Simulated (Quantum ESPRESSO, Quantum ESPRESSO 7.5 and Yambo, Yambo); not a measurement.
**Excitons of SnS2 (P-3m1) on ever denser meshes**

How far does the k mesh set the exciton binding of SnS2 (P-3m1)?

Main program and level: Quantum ESPRESSO 7.5 and Yambo 5.3.0; PBE and many-body steps on it, plane waves.

## 1. Starting point

It takes space group P-3m1 (No. 164, trigonal). Conventional cell: a = 3.646 Å, b = 3.646 Å, c = 5.893 Å, α = 90.00°, β = 90.00°, γ = 120.00°. Nearest to Sn lie 6 S at 2.58 Å. Nearest to S lie 3 Sn at 2.58 Å. Farther neighbours and most contacts between anions are not listed.

Geometry: measured lattice (from a paper); atoms relaxed with PBE; the structure entry is the Materials Project's. The runs that relaxed it are not among those shown.

## 2. Empty states on the mesh, 6×6×4 mesh, 117 bands

This step: Quantum ESPRESSO 7.5; DFT, PBE, plane waves, norm-conserving pseudopotentials.

The sums over transitions need many empty states on a uniform mesh; this step solves for them.

pw.in

```
&control
  calculation = 'nscf'
  prefix = 'x'
  outdir = 'o'
  pseudo_dir = 'pseudo'
/
&system
  ibrav = 0
  nat = 3
  ntyp = 2
  ecutwfc = 84.0
  nbnd = 117
  force_symmorphic = .true.
/
&electrons
  conv_thr = 1e-9
  electron_maxstep = 80
  diago_full_acc = .true.
  diago_thr_init = 5e-6
/
ATOMIC_SPECIES
  Sn 118.71 Sn.upf
  S 32.06 S.upf
CELL_PARAMETERS angstrom
  3.6455998776 0.0000000284 0.0000000000
  -1.8227999634 3.1571820918 0.0000000000
  0.0000000000 0.0000000000 5.8934000000
ATOMIC_POSITIONS crystal
  Sn 0.0000000000 0.0000000000 0.0000000000
  S 0.3333333333 0.6666666667 0.2527495579
  S 0.6666666667 0.3333333333 0.7472504421
K_POINTS automatic
  6 6 4 0 0 0
```

Launch:

```bash
OMP_NUM_THREADS=1 mpirun -n 4 pw.x -nk 4 -in pw.in > pw.out
```

Output:

```text
Program PWSCF v.7.5 starts

     This program is part of the open-source Quantum ESPRESSO suite
     for quantum simulation of materials; please cite
         "P. Giannozzi et al., J. Phys.:Condens. Matter 21 395502 (2009);
         "P. Giannozzi et al., J. Phys.:Condens. Matter 29 465901 (2017);
         "P. Giannozzi et al., J. Chem. Phys. 152 154105 (2020);
     in publications or presentations arising from this work. More details at

     Atomic positions and unit cell read from directory:
     o/x.save/

     Message from routine setup:
[...]
51.8001  51.9774  51.9774  53.9377  53.9377  54.1223  54.8375  55.6018
     [... 3 further rows ...]
    67.3782  68.4685  68.4685  68.6907  68.6907  69.1680  69.6139  69.8941
    69.8941  70.1089  71.1854  71.3827  73.0943

          k =-0.0000 0.1925 0.0000 (  5917 PWs)   bands (ev):

     [... further k-points ...]

     highest occupied, lowest unoccupied level (ev):     7.4434    8.8877

     XML data file, pseudopotentials, collected wavefunctions

=------------------------------------------------------------------------------=
   JOB DONE.
=------------------------------------------------------------------------------=
```

The job ended after 39 s (4 MPI ranks of Arm Neoverse V1, shared host; peak memory 0.44 GiB).

Numbers from this step:

| Property | Result |
| --- | --- |
| gap | 1.444 eV |
| k of the valence top | 0, 0, 0 |
| k of the conduction bottom | 0, -0.5, 0.25 |
| least direct gap | 1.885 eV |
| k points computed | 24 |
| lowest point of the top converged band, above the valence top | 65.5648 eV |

On this mesh the gap is 1.444 eV.

The density comes from a self-consistent run that is not shown.

## 3. Conversion and set-up

This step: Yambo 5.3.0; conversion and set-up on PBE, plane waves, norm-conserving pseudopotentials.

The states are converted to the many-body program's format and the q mesh is built.

Launch:

```bash
(cd o/x.save; p2y > p2y.log; mv SAVE ../..); yambo > setup.log
```

Output:

```text
 Yambo, version 5.3.0

 [02] CORE Variables Setup
 =========================

  [02.01] Unit cells
  ==================

  Cell kind             :  HCP
  Atoms in the cell     :  Sn  S
  number of Sn atoms    :  1
  number of S  atoms    :  2

  List of atomic masses
  Mass of Sn    :  118.7100
  Mass of S     :  32.06000

  List of atomic coordinates    : [cc]
  Sn1       :  0.000000  0.000000  0.000000  order 1
  S1       : -0.313360E-7   3.97747      2.81485     order 2
  S2       :  3.444593  1.988737  8.322062  order 3

[...]
Q [ 1]         [rlu]:  0.000000  0.000000  0.000000
 Q [ 2]         [rlu]:  0.000000  0.000000  0.250000
 Q [ 3]         [rlu]:  0.000000  0.000000 -0.500000
[...]
Q [ 8]         [rlu]:  0.71465E-16  0.33333      0.25000
 Q [ 9]         [rlu]:  0.71465E-16  0.33333     -0.50000
 Q [10]         [rlu]: -0.10720E-15 -0.50000       0.0000
     [... 12 further rows ...]
 Q [23]         [rlu]:  0.71465E-16  0.33333     -0.25000
 Q [24]         [rlu]: -0.166667  0.500000 -0.250000

  [03.01] X indexes
  =================

   [03.01.01] Sigma indexes
   ========================

 [06] Game Over & Game summary
```

## 4. Screening and self-energy, 6×6×4 mesh, 117 bands, screening to 149.7 eV

G0W0 replaces the xc potential by the self-energy, built once from these orbitals. Only a window of levels is corrected, while the sums run over the empty bands that the input names.

This step: G0W0 on PBE, plane waves, norm-conserving pseudopotentials.

gw1.in

```
HF_and_locXC
gw0
dyson
ppa
em1d
rim_cut
RandQpts= 1000000
RandGvec= 1 RL
EXXRLvcs= 84 Ry
VXCRLvcs= 336 Ry
Chimod= "HARTREE"
% BndsRnXp
 1 | 117 |
%
NGsBlkXp= 11 Ry
% LongDrXp
 1 | 1 | 1 |
%
% GbndRnge
 1 | 117 |
%
DysSolver= "n"
ExtendOut
PPAPntXp= 27.21138 eV
% QPkrange
 1 | 1 | 16 | 19 |
 11 | 11 | 16 | 19 |
%
```

Launch:

```bash
OMP_NUM_THREADS=1 mpirun -n 4 yambo -F gw1.in -J gw1 -C gw1 > gw1.log
```

Output:

```text
 Yambo, version 5.3.0

 [02] CORE Variables Setup
 =========================

  [... cell, symmetries and grids as in the set-up ...]

  [02.05] Energies & Occupations
  ==============================

  [X] === General ===
  [X] Electronic Temperature                        :  0.000000  0.000000 [eV K]
  [X] Bosonic    Temperature                        :  0.000000  0.000000 [eV K]
  [X] Finite Temperature mode                       : no
  [X] El. density                                   :  0.50124E+24 [cm-3]
[...]
QP @ state[ 1 ] b range                          :  16  19
   QP @ state[ 2 ] K range                          :  11  11
   QP @ state[ 2 ] b range                          :  16  19
   GF energies kind                                 : Perdew, Burke & Ernzerhof(X)+Perdew, Burke & Ernzerhof(C)
   GF WF`s kind                                     : Perdew, Burke & Ernzerhof(X)+Perdew, Burke & Ernzerhof(C)
   Xs energies kind                                 : Perdew, Burke & Ernzerhof(X)+Perdew, Burke & Ernzerhof(C)
   Xs WF`s kind                                     : Perdew, Burke & Ernzerhof(X)+Perdew, Burke & Ernzerhof(C)

 [11] Game Over & Game summary
```

Numbers from this step:

```yaml
g0w0_gap_on_the_points_computed: 2.401 eV
starting_gap_on_the_mesh: 1.444 eV
k_of_the_valence_top: 0, 0, 0
k_of_the_conduction_bottom: 0, -0.5, 0.25
least_direct_g0w0_gap_on_the_computed_points: 2.812 eV
```

The gap on the mesh goes from 1.44 eV to 2.40 eV, a correction of +0.96 eV.

The gap opens by 0.957 eV; the next steps shift the empty bands rigidly by 0.926 eV, the correction at the start's least direct gap. The exciton steps add spin-orbit coupling, which this shift does not hold.

## 5. Empty states on the mesh, 6×6×4 mesh, 64 bands

This step: Quantum ESPRESSO 7.5; DFT, PBE with spin-orbit coupling, plane waves, norm-conserving pseudopotentials.

Edit pw.in of step 2 so:

```diff
@@ -11,4 +11,6 @@
   ecutwfc = 84.0
-  nbnd = 117
+  nbnd = 64
   force_symmorphic = .true.
+  noncolin = .true.
+  lspinorb = .true.
 /
```

Launch:

```bash
OMP_NUM_THREADS=1 mpirun -n 4 pw.x -nk 4 -in pw.in > pw.out
```

Output:

```text
[banner, memory and clock lines left out]
Program PWSCF v.7.5 starts

     Atomic positions and unit cell read from directory:
     o/x.save/

     Message from routine setup:
     using ibrav=0 with symmetry is DISCOURAGED, use correct ibrav instead

     G-vector sticks info

     bravais-lattice index     =            0
     lattice parameter (alat)  =       6.8892  a.u.
     unit-cell volume          =     457.7530 (a.u.)^3
     number of atoms/cell      =            3
     number of atomic types    =            2
     number of electrons       =        34.00
[...]
k = 0.0000 0.0000 0.1546 (  5918 PWs)   bands (ev):

  -121.3803-121.3803 -82.4342 -82.4342 -74.8732 -74.8732 -74.8674 -74.8674
[...]
k = 0.0000 0.0000-0.3093 (  5936 PWs)   bands (ev):

  -121.3804-121.3804 -82.4342 -82.4342 -74.8732 -74.8732 -74.8674 -74.8674
[...]
17.4033  17.4033  19.6947  19.6947  20.1608  20.1608  20.1760  20.1760
    20.2308  20.2309  20.6879  20.6879  20.7178  20.7178  22.7603  22.7603

          k =-0.0000 0.1925 0.0000 (  5917 PWs)   bands (ev):

     [... further k-points ...]

     highest occupied, lowest unoccupied level (ev):     7.4547    8.8961

     XML data file, pseudopotentials, collected wavefunctions
```

It took 41 s on 4 MPI ranks; peak memory 0.56 GiB.

This step gave:

```
gap                                                           : 1.441 eV
k of the valence top                                          : 0, 0, 0
k of the conduction bottom                                    : 0, -0.5, 0.25
least direct gap                                              : 1.889 eV
k points computed                                             : 24
lowest point of the top converged band, above the valence top : 14.12 eV
```

On this mesh the gap is 1.441 eV.

The density comes from a self-consistent run that is not shown, made with spin-orbit coupling and fully relativistic files.

## 6. Conversion and set-up

This step: Yambo 5.3.0; conversion and set-up on PBE with spin-orbit coupling, plane waves, norm-conserving pseudopotentials.

Launch:

```bash
(cd o/x.save; p2y > p2y.log; mv SAVE ../..); yambo > setup.log
```

Output:

```text
 Yambo, version 5.3.0

 [02] CORE Variables Setup
 =========================

  [02.01] Unit cells
  ==================

  Cell kind             :  HCP
  Atoms in the cell     :  Sn  S
  number of Sn atoms    :  1
  number of S  atoms    :  2

  List of atomic masses
  Mass of Sn    :  118.7100
  Mass of S     :  32.06000

  List of atomic coordinates    : [cc]
  Sn1       :  0.000000  0.000000  0.000000  order 1
  S1       : -0.313360E-7   3.97747      2.81485     order 2
  S2       :  3.444593  1.988737  8.322062  order 3

[...]
Q [ 1]         [rlu]:  0.000000  0.000000  0.000000
 Q [ 2]         [rlu]:  0.000000  0.000000  0.250000
 Q [ 3]         [rlu]:  0.000000  0.000000 -0.500000
[...]
Q [ 8]         [rlu]:  0.71465E-16  0.33333      0.25000
 Q [ 9]         [rlu]:  0.71465E-16  0.33333     -0.50000
 Q [10]         [rlu]: -0.10720E-15 -0.50000       0.0000
     [... 12 further rows ...]
 Q [23]         [rlu]:  0.71465E-16  0.33333     -0.25000
 Q [24]         [rlu]: -0.166667  0.500000 -0.250000

  [03.01] X indexes
  =================

   [03.01.01] Sigma indexes
   ========================

 [06] Game Over & Game summary
```

(Part 1 of 4 ends here.)

[Paths, hosts, dates, memory and timing lines, banners, echoed tables and standing remarks are left out of the program output.]

[Logs are printed without paths, hosts, clocks, repeated set-up lines and the standing remarks that a program may print on its own settings, such as how far it seeks lower states.]

[Runs of the session that timed out or met a known fault of the program may be left out.]

[Hosts, paths, dates, database ids (printed as entryN), source tags and the programs' standing remarks are cut or masked in the printed files.]
